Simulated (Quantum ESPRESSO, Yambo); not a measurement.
Planning a run of Yambo 5.3.0 on CaS (Oldhamite). The input:

```
optics
bss
bse
em1s
dipoles
rim_cut
RandQpts= 1000000
RandGvec= 1 RL
Chimod= "HARTREE"
BSKmod= "SEX"
BSEmod= "coupling"
BSSmod= "d"
BSENGexx= 30 Ry
BSENGBlk= 6 Ry
% BSEQptR
 1 | 1 |
%
% BSEBands
 6 | 11 |
%
% BEnRange
 0 | 9 | eV
%
% BDmRange
 0.1 | 0.1 | eV
%
BEnSteps= 181
% BLongDir
 1 | 0 | 0 |
%
% BndsRnXs
 1 | 97 |
%
NGsBlkXs= 6 Ry
% LongDrXs
 1 | 1 | 1 |
%
% KfnQP_E
 2.029 | 1.0 | 1.0 |
%
WRbsWF
```

The database entry behind the starting cell differs from later determinations by our own check (0.1 to 0.3 % short, probably kX units), so it need not match the best structure at ambient conditions.

```sh
OMP_NUM_THREADS=1 mpirun -n 4 yambo -F bse5.in -J bse5,bse3_W -C bse5 > bse5.log
```

The stored states that it reads are on a 6×6×6 mesh. The structure is cubic, space group Fm-3m (No. 225). The conventional cell has a = 5.686 Å, b = 5.686 Å, c = 5.686 Å, α = 90.00°, β = 90.00°, γ = 90.00°. Nearest to Ca lie 6 S at 2.84 Å. S has 6 Ca at 2.84 Å nearest. Farther neighbours and most contacts between anions are not listed.

**Question.** How long will it take on 4 MPI ranks of AMD EPYC 7R43, shared host, and how much memory?

It took 2.6 min; on shared hardware allow 77 s to 5.1 min. Peak host memory was 4.8 GiB.

The kernel grows as the square of the matrix size, and full diagonalisation as its cube.

[Paths, hosts, dates, memory and timing lines, banners, echoed tables and standing remarks are left out of the program output.]

[Logs are printed without paths, hosts, clocks, repeated set-up lines and the standing remarks that a program may print on its own settings, such as how far it seeks lower states.]

[Runs of the session that timed out or met a known fault of the program may be left out.]

[Hosts, paths, dates, database ids (printed as entryN), source tags and the programs' standing remarks are cut or masked in the printed files.]

[This study's Quantum ESPRESSO runs used version 7.5.]
